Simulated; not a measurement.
# Phonon-limited resistivity of Te2Pd (P-3m1)

Wanted: the electron–phonon coupling λ, α²F(ω) and the phonon-limited resistivity of Te2Pd (P-3m1), on meshes from cheap to dear.

Method: DFT PBEsol, scalar-relativistic, plane waves, PAW.

**What experiment says.**

For PdTe2 (modified Bridgman single crystal, RRR about 75), “Heat capacity evidence for conventional superconductivity in the Type-II Dirac semi-metal PdTe2” (2018, arxiv:1801.03288) gives, by electrical transport: in-plane resistivity at 300 K (in ab-plane, zero field) 70 μΩ cm.

For PdTe2 (pristine single crystal), “Anomalous charge transport of superconducting CuxPdTe2 under high pressure” (2021, arxiv:2106.05613) gives, by relaxation calorimetry: Sommerfeld coefficient γ (electronic specific heat coefficient from linear fit of Cp/T vs T^2) 5.46 ± 0.07 mJ/(mol K²).

This is a report of a sequence of runs, with most program output left out.

## Step 1: Starting point

The structure is trigonal, space group P-3m1 (No. 164). Conventional cell: a = 4.037 Å, b = 4.037 Å, c = 5.126 Å, α = 90.00°, β = 90.00°, γ = 120.00°. Nearest to Te lie 3 Pd at 2.66 Å. Nearest to Pd lie 6 Te at 2.66 Å. Farther neighbours and most contacts between anions are not listed.

## Step 2: Rough relaxation

The start is far from rest, so a relaxation with loose thresholds does the first part.

Contents of input.yaml:

```yaml
crystal:
  lattice:
    - [4.0365, 0.0, 0.0]
    - [-2.01825, 3.4957115424, 0.0]
    - [0.0, 0.0, 5.1262]
  atoms:
    - { symbol: Te, position: [0.3333333333, 0.6666666667, 0.25] }
    - { symbol: Te, position: [0.6666666667, 0.3333333333, 0.75] }
    - { symbol: Pd, position: [0.0, 0.0, 0.0] }
kpoints:
  mp_grid: { grid: [6, 6, 4] }
hamiltonian:
  xc: pbesol
scf:
  occupations: { method: gaussian, width: 0.1 }
output:
  forces: true
  stress: true
  eigenvalues: true
relax:
  adjacent_minimum: "off"
  f_tol: 0.05
  max_steps: 80
  cell: { stress_tol: 0.5 }
```

Launch:

```console
$ dft run input.yaml --threads 8 --pin off --max-ram 16384MiB --backend cpu --events-out ev --progress --plain --runs-dir out
```

Wall time 3 s (8 threads of Arm Neoverse V1, shared host); peak memory 0.45 GiB.

Relaxation path:

```
step  energy less that of the first step (eV)  largest force component (eV/Å)  pressure (GPa)  volume (Å³)
   1                                   0.0000                          0.7258            2.35        72.33
   2                                   0.0345                          0.7361           -2.11        71.51
   3                                  -0.0484                          0.1519           -0.59        72.02
   4                                  -0.0517                          0.0344           -0.02        71.86
  5*                                  -0.0516                          0.0344           -0.02        71.86
```

Relaxation steps marked * repeat the geometry before them on a plane-wave basis chosen anew for their cell, so energy and pressure can jump there. Relaxation step 2 was tried and not accepted.

The run keeps the 12 symmetry operations that it works with, so distortions that break them were not tested.

```
conventional cell, symmetrised  before  after  change
                         a (Å)   4.037  4.039  +0.1 %
                         b (Å)   4.037  4.039  +0.1 %
                         c (Å)   5.126  5.087  -0.8 %
              volume (Å³/atom)   24.11  23.95  -0.7 %
```

The atoms that moved most (Å, as changes of fractional coordinates times the final cell):

```
atom     dx     dy      dz  length
 Te1  0.000  0.000   0.081   0.081
 Te2  0.000  0.000  -0.081   0.081
```

The relaxed structure:

```
Te Pd
1.0
     4.03867    0.00000    0.00000
    -2.01934    3.49759    0.00000
     0.00000    0.00000    5.08693
Te Pd
2 1
Direct
  0.33333 0.66667 0.26592
  0.66667 0.33333 0.73408
  0.00000 0.00000 0.00000
```

This step gave:

* pressure: -0.02272 GPa
* volume per atom: 23.95 Å³
* metallic on mesh: yes
* gap on the k-mesh: 0 eV

The largest force is now 0.034 eV/Å and the largest stress component 0.082 GPa.

## Step 3: Relaxation

The structure is brought to rest under this functional.

Contents of input.yaml:

```yaml
crystal:
  lattice:
    - [4.0386724073, 0.0, 0.0]
    - [-2.0193362036, 3.4975929023, 0.0]
    - [0.0, 0.0, 5.0869261344]
  atoms:
    - { symbol: Te, position: [0.3333333333, 0.6666666667, 0.2659233645] }
    - { symbol: Te, position: [0.6666666667, 0.3333333333, 0.7340766355] }
    - { symbol: Pd, position: [0.0, 0.0, 0.0] }
kpoints:
  mp_grid: { grid: [9, 9, 6] }
hamiltonian:
  xc: pbesol
scf:
  occupations: { method: gaussian, width: 0.1 }
output:
  forces: true
  stress: true
  eigenvalues: true
  write_density: true
  write_potential: true
  elf: true
  volumetric_format: npy
relax:
  adjacent_minimum: "off"
  f_tol: 0.005
  max_steps: 80
  cell: { stress_tol: 0.05 }
```

Run time: 7.3 s. Hardware: 8 threads; peak memory 0.53 GiB.

Relaxation path:

```
step  energy less that of the first step (eV)  largest force component (eV/Å)  pressure (GPa)  volume (Å³)
   1                                   0.0000                          0.0179           -0.04        71.86
   2                                  -0.0001                          0.0545            0.04        71.91
   3                                  -0.0004                          0.0091            0.12        71.63
   4                                  -0.0004                          0.0084           -0.05        71.82
   5                                  -0.0004                          0.0001            0.00        71.80
   6                                  -0.0004                          0.0001            0.00        71.80
```

The log counts 1 steps on a newly chosen plane-wave basis, not all of them marked here; energy and pressure can jump at such steps.

```
conventional cell, symmetrised  before  after  change
                         a (Å)   4.039  4.047  +0.2 %
                         b (Å)   4.039  4.047  +0.2 %
                         c (Å)   5.087  5.061  -0.5 %
              volume (Å³/atom)   23.95  23.93  -0.1 %
```

Final coordinates:

```xyz
3
Lattice="4.0472 0.0000 0.0000 -2.0236 3.5050 0.0000 0.0000 0.0000 5.0614" Properties=species:S:1:pos:R:3 pbc="T T T"
Te    0.0000    2.3366    1.3443
Te    2.0236    1.1683    3.7171
Pd    0.0000    0.0000    0.0000
```

Numbers from this step:

| Property | Result |
| --- | --- |
| pressure | -0.002240 GPa |
| volume per atom | 23.93 Å³ |

ELF in the ac plane at fractional y = 0.333, with atoms of Te within 0.2 Å of it. It is the smooth field of the valence electrons, not physical close to the nuclei.

Values, 17 rows by 14 columns, each cell a mean:
```
0.23 0.21 0.22 0.21 0.22 0.28 0.42 0.46 0.44 0.43 0.44 0.46 0.44 0.33
0.29 0.22 0.21 0.21 0.26 0.40 0.51 0.48 0.42 0.39 0.41 0.45 0.51 0.46
0.40 0.25 0.20 0.22 0.35 0.51 0.51 0.42 0.22 0.13 0.18 0.34 0.49 0.54
0.46 0.27 0.18 0.21 0.41 0.54 0.49 0.32 0.05 0.02 0.04 0.20 0.46 0.54
0.47 0.25 0.13 0.18 0.42 0.55 0.49 0.30 0.03 0.02 0.02 0.17 0.46 0.54
0.42 0.20 0.09 0.13 0.36 0.54 0.52 0.41 0.15 0.07 0.12 0.31 0.51 0.55
0.31 0.14 0.08 0.10 0.26 0.47 0.56 0.53 0.43 0.36 0.40 0.50 0.56 0.54
0.21 0.15 0.14 0.14 0.19 0.33 0.53 0.58 0.57 0.55 0.56 0.58 0.55 0.42
0.22 0.26 0.31 0.29 0.23 0.23 0.34 0.48 0.59 0.61 0.60 0.54 0.38 0.26
0.35 0.45 0.51 0.49 0.38 0.26 0.20 0.24 0.33 0.38 0.35 0.27 0.20 0.22
0.48 0.56 0.58 0.57 0.50 0.37 0.19 0.12 0.11 0.12 0.12 0.11 0.17 0.29
0.54 0.58 0.59 0.58 0.55 0.45 0.23 0.11 0.05 0.04 0.05 0.08 0.19 0.37
0.54 0.58 0.59 0.59 0.56 0.46 0.25 0.11 0.04 0.03 0.04 0.07 0.21 0.39
0.49 0.55 0.57 0.56 0.51 0.41 0.23 0.12 0.05 0.03 0.04 0.08 0.20 0.34
0.38 0.43 0.45 0.45 0.40 0.32 0.20 0.12 0.07 0.05 0.06 0.09 0.18 0.27
0.26 0.28 0.29 0.28 0.27 0.24 0.19 0.17 0.15 0.15 0.15 0.16 0.18 0.22
0.22 0.22 0.23 0.23 0.22 0.22 0.25 0.29 0.32 0.33 0.33 0.31 0.26 0.23
```
Columns run along a (4.0 Å), rows up along c (5.1 Å). Atoms in or near the plane, at fractional coordinates: Te at (0.67, 0.73).

Electrostatic potential energy in the ac plane at fractional y = 0.333, with atoms of Te within 0.2 Å of it. With pseudopotentials it is smooth inside the atoms' cores, unlike the true potential.

Ten even steps from '0' (-6 eV) to '9' (46 eV), each cell a mean:
```
33333332111233
33333320000023
33333300465102
34443202999501
34443202999501
34443300697202
34444310011013
44444332100133
44444433333333
33333344433444
33333344444443
32223344444443
32223344444443
33223344444443
33333344444443
33333344444443
33333333333333
```
Columns run along a (4.0 Å; values clipped at the 3rd and 97th percentile), rows up along c (5.1 Å). Atoms in or near the plane, at fractional coordinates: Te at (0.67, 0.73).

Valence density in the ac plane at fractional y = 0.333, with atoms of Te within 0.2 Å of it. It is the smooth field of the valence electrons, not physical close to the nuclei.

Ten steps, logarithmic in the rise over the least value, from '_' (0 e/Å³) to '@' (16 e/Å³), each cell a mean:
```
..::::::......::::::::::....
............::--======--::::
..........::--==##%%##++--::
....____..::--**%%@@@@##==::
..______..::--**@@@@@@##==::
..______....--++%%%%%%**--::
..________..::--++**++==::..
__________....::------::::..
____________..............__
..........__________________
............________________
..::::::....______________..
..::::::::..______________..
::::::::::..______________..
..::::::::..______________..
..::::::::....__________....
..::::::....................
```
Columns run along a (4.0 Å), rows up along c (5.1 Å). Atoms in or near the plane, at fractional coordinates: Te at (0.67, 0.73).

The largest force is now 1.2e-4 eV/Å and the largest stress component 0.0031 GPa.

## Step 4: Relaxing tightly for phonons

Residual forces and stress shift phonon frequencies, so the cell is relaxed again, with tight thresholds and the mesh and smearing of this input.

Contents of input.yaml:

```yaml
crystal:
  lattice:
    - [4.0471834482, 0.0, 0.0]
    - [-2.0235917241, 3.50496368, 0.0]
    - [0.0, 0.0, 5.0613973576]
  atoms:
    - { symbol: Te, position: [0.3333333333, 0.6666666667, 0.2656066044] }
    - { symbol: Te, position: [0.6666666667, 0.3333333333, 0.7343933956] }
    - { symbol: Pd, position: [0.0, 0.0, 0.0] }
kpoints:
  mp_grid: { grid: [9, 9, 6] }
hamiltonian:
  xc: pbesol
scf:
  occupations: { method: methfessel_paxton, width: 0.2 }
output:
  forces: true
  stress: true
  eigenvalues: true
relax:
  adjacent_minimum: "off"
  f_tol: 0.001
  max_steps: 60
  cell: { stress_tol: 0.01 }
```

Run time: 5.6 s. Hardware: 8 threads; peak memory 0.52 GiB; 39 s of CPU time.

Little changed from the start: no atom moved by 0.005 Å and no cell edge by 0.1 %.

Numbers from this step:

```
pressure        : 0.003008 GPa
volume per atom : 23.92 Å³
```

The largest force is now 7.6e-4 eV/Å and the largest stress component 0.0033 GPa, small enough for phonons.

## Step 5: Phonons: q 2×2×2, k 4×4×4

Before any scattering is computed, the phonons show whether the structure is a minimum.

Contents of input.yaml:

```yaml
crystal:
  lattice:
    - [4.047406115, 0.0, 0.0]
    - [-2.0237030575, 3.505156515, 0.0]
    - [0.0, 0.0, 5.0591199262]
  atoms:
    - { symbol: Te, position: [0.3333333333, 0.6666666667, 0.2656486434] }
    - { symbol: Te, position: [0.6666666667, 0.3333333333, 0.7343513566] }
    - { symbol: Pd, position: [0.0, 0.0, 0.0] }
kpoints:
  mp_grid: { grid: [4, 4, 4] }
hamiltonian:
  xc: pbesol
scf:
  occupations: { method: methfessel_paxton, width: 0.2 }
output:
  eigenvalues: true
phonons:
  method: dfpt
  qmesh: [2, 2, 2]
  temperatures: { t_max: 1000, t_step: 50 }
  qpath:
    path:
      - [[0.0, 0.0, 0.0], [0.5, 0.0, 0.0], [0.33333333, 0.33333333, 0.0], [0.0, 0.0, 0.0], [0.0, 0.0, 0.5], [0.5, 0.0, 0.5], [0.33333333, 0.33333333, 0.5], [0.0, 0.0, 0.5]]
      - [[0.5, 0.0, 0.5], [0.5, 0.0, 0.0]]
      - [[0.33333333, 0.33333333, 0.5], [0.33333333, 0.33333333, 0.0]]
    npoints: 10
```

The job ended after 21 s (8 threads; peak memory 0.65 GiB).

Numbers from this step:

```
zero point energy                                                              : 0.06577 eV/cell
share of imaginary modes in the plain interpolation between solved wavevectors : 0.0023
highest frequency, solved or plainly interpolated                              : 188.8 cm⁻¹
```

Solved on the 2×2×2 mesh alone; all other wavevectors are interpolated. The phonon branches at the labelled points (cm⁻¹):

```
    point  branch 1  branch 2  branch 3  branch 4  branch 5  branch 6  branch 7  branch 8  branch 9
        Γ         0         0         0        68        68       118       174       189       189
  halfway        31        36        73        91       104       121       167       184       185
        M        60        84        91       103       104       133       167       177       180
  halfway        76        83        94       102       107       130       166       177       180
        K        84        96        96       102       102       126       164       178       178
  halfway        37        56        72       101       105       122       166       182       184
        Γ         0         0         0        68        68       118       174       189       189
  halfway        29        29        52        91        91       127       177       188       188
        A        44        44        74       109       109       135       181       188       188
  halfway        35        56        77       100       122       130       174       186       186
        L        57        60        72        94       122       136       169       177       184
  halfway        57        76        85        92       115       133       168       175       182
        H        65        90        90       102       102       128       166       177       177
  halfway        37        60        79       103       119       129       172       184       185
        A        44        44        74       109       109       135       181       188       188
jump to L        57        60        72        94       122       136       169       177       184
  halfway        57        73        90        92       113       134       168       177       182
        M        60        84        91       103       104       133       167       177       180
jump to H        65        90        90       102       102       128       166       177       177
  halfway        74        94        94       101       101       128       165       178       178
        K        84        96        96       102       102       126       164       178       178
```

Lowest modes at the softest wavevector of the mesh. The modes at q = (0.000, 0.000, 0.500) (shares of kinetic energy by element, %):

```
mode  frequency (cm⁻¹)  Te %  Pd %
   1              43.9    70    30
   2              43.9    70    30
   3              73.6    70    30
   4             108.9   100     0
   5             108.9   100     0
   6             135.2   100     0
```

Displacements in mode 1 (43.9 cm⁻¹), the largest set to 1, in the home cell (x, y, z of the real part, then of the imaginary part):
```
Te1  0.21  0.98  0.00 -0.13  0.03  0.00
Te2 -0.21 -0.98  0.00  0.13 -0.03  0.00
Pd3  0.21  1.00  0.00 -0.13  0.03  0.00
```

Displacements in mode 6 (135.2 cm⁻¹), the largest set to 1, in the home cell:
```
Te1 0.00 0.00 1.00
Te2 0.00 0.00 1.00
Pd3 0.00 0.00 0.00
```

Among the solved wavevectors the lowest mode, translations apart, is 43.9 cm⁻¹, so these are real on this k mesh.

## Step 6: Coupling and resistivity: q 2×2×2, k 4×4×4, scattering 8×8×8

The cheapest meshes give a first estimate and the cost of a run.

Edit input.yaml of step 5 so:

```diff
@@ -27 +27,6 @@
     npoints: 10
+  electrical_resistivity:
+    mesh: [8, 8, 8]
+    temperatures: [20.0, 50.0, 80.0, 100.0, 150.0, 200.0, 273.0, 300.0, 400.0, 500.0, 600.0, 800.0]
+  superconductivity: { mesh: [8, 8, 8], eliashberg_equations: false }
+  electron_occupations: "off"
```

The job ended after 27 s (8 threads; peak memory 0.66 GiB).

The run ended with an error.

The program's message: “electrical resistivity: the mode of lowest frequency at the wavevector [0.0000, 0.1250, 0.0000] is imaginary, -14.96 cm⁻¹ (written negative): every mode at the wavevectors of the force constants' own …”

The run stops because a mode is imaginary on the scattering mesh, where no scattering rate is defined; denser k meshes, other smearings and, between solved wavevectors, finer q meshes show whether the instability is real.

## Step 7: Resistivity: q 3×3×2, k 6×6×4, scattering 12×12×8

The next rung changes the q mesh, which sets the reach of the force constants and couplings; the k mesh of the density and its response; the scattering mesh, which samples the Fermi surface.

input.yaml, the sections that differ from step 6:

```yaml
kpoints:
  mp_grid: { grid: [6, 6, 4] }
phonons:
  method: dfpt
  qmesh: [3, 3, 2]
  temperatures: { t_max: 1000, t_step: 50 }
  qpath:
    path:
      - [[0.0, 0.0, 0.0], [0.5, 0.0, 0.0], [0.33333333, 0.33333333, 0.0], [0.0, 0.0, 0.0], [0.0, 0.0, 0.5], [0.5, 0.0, 0.5], [0.33333333, 0.33333333, 0.5], [0.0, 0.0, 0.5]]
      - [[0.5, 0.0, 0.5], [0.5, 0.0, 0.0]]
      - [[0.33333333, 0.33333333, 0.5], [0.33333333, 0.33333333, 0.0]]
    npoints: 10
  electrical_resistivity:
    mesh: [12, 12, 8]
    temperatures: [20.0, 50.0, 80.0, 100.0, 150.0, 200.0, 273.0, 300.0, 400.0, 500.0, 600.0, 800.0]
  superconductivity: { mesh: [12, 12, 8] }
# crystal, hamiltonian, scf, output: as in step 6
```

Run time: 9.1 min. Hardware: 8 threads; peak memory 4.9 GiB.

Numbers from this step:

| Quantity | Value |
| --- | --- |
| zero point energy | 0.06584 eV/cell |
| share of imaginary modes in the plain interpolation between solved wavevectors | 0 |
| highest frequency, solved or plainly interpolated | 186.4 cm⁻¹ |
| Debye temperature (second moment) | 236 K |
| resistivity at 300 K | 16.76 μΩ cm, mean of the axes |
| coupling constant λ | 0.4465 |
| density of states at the Fermi level | 0.6879 states/eV a spin and cell |
| log mean phonon energy ħω_log | 10.85 meV |
| transport coupling constant λ_tr | 0.4639, 0.4639, 0.4712 (xx, yy, zz) |
| Drude plasma energy | 5.749, 5.749, 5.65 eV (xx, yy, zz) |
| resistivity times mean free path | 13.27, 13.27, 12.71 × 10⁻¹⁶ Ω m² (xx, yy, zz) |
| second-moment phonon energy ħω₂ | 12.56 meV |

Some points of the scattering mesh along the symmetry lines, up to three branches each (those of largest λ), at most 39 rows; the frequencies are those of the scattering step, which can differ from the solved and plainly interpolated ones; single rows converge slowly. Mode couplings:

```
    q1      q2     q3  branch  ħω (meV)     λ_q  half width (meV)
0.3333  0.3333      0       1      9.91   0.249            0.0528
0.3333  0.3333      0       2      9.91   0.249            0.0528
0.3333  0.3333      0       4     11.26   0.139             0.038
     0       0  0.375       1       5.2  0.0521           0.00304
     0       0  0.375       2       5.2  0.0521           0.00304
     0       0  0.375       3      7.85  0.0229           0.00306
0.4167  0.1667    0.5       1      8.51  0.0779            0.0122
0.4167  0.1667    0.5       2     10.05  0.0483            0.0105
0.4167  0.1667    0.5       3     11.81  0.0715            0.0216
   0.5       0  0.375       1      7.52  0.0763           0.00932
   0.5       0  0.375       3     10.28   0.154            0.0352
   0.5       0  0.375       4      11.6  0.0986            0.0287
0.3333  0.3333      0       1      9.91   0.249            0.0528
0.3333  0.3333      0       2      9.91   0.249            0.0528
0.3333  0.3333      0       4     11.26   0.139             0.038
```

The run reports squared frequencies that differ by up to 36 % between the solve mesh and the fine mesh. Some states were left unconverged by the eigensolver. By its own test the run is not converged in the mesh. λ = 0.447 and 16.8 μΩ cm at 300 K. The run's own test puts 65 % between its two finest meshes on the component of the resistivity at 300 K that moves most, so it is not converged. By the run's own test λ moves by 1554 % between its two finest scattering meshes.

[end of part 1 of 3]

[Logs are printed without paths, hosts, clocks, repeated set-up lines and the standing remarks that a program may print on its own settings, such as how far it seeks lower states.]

[Hosts, paths, dates, database ids (printed as entryN), source tags and the programs' standing remarks are cut or masked in the printed files.]
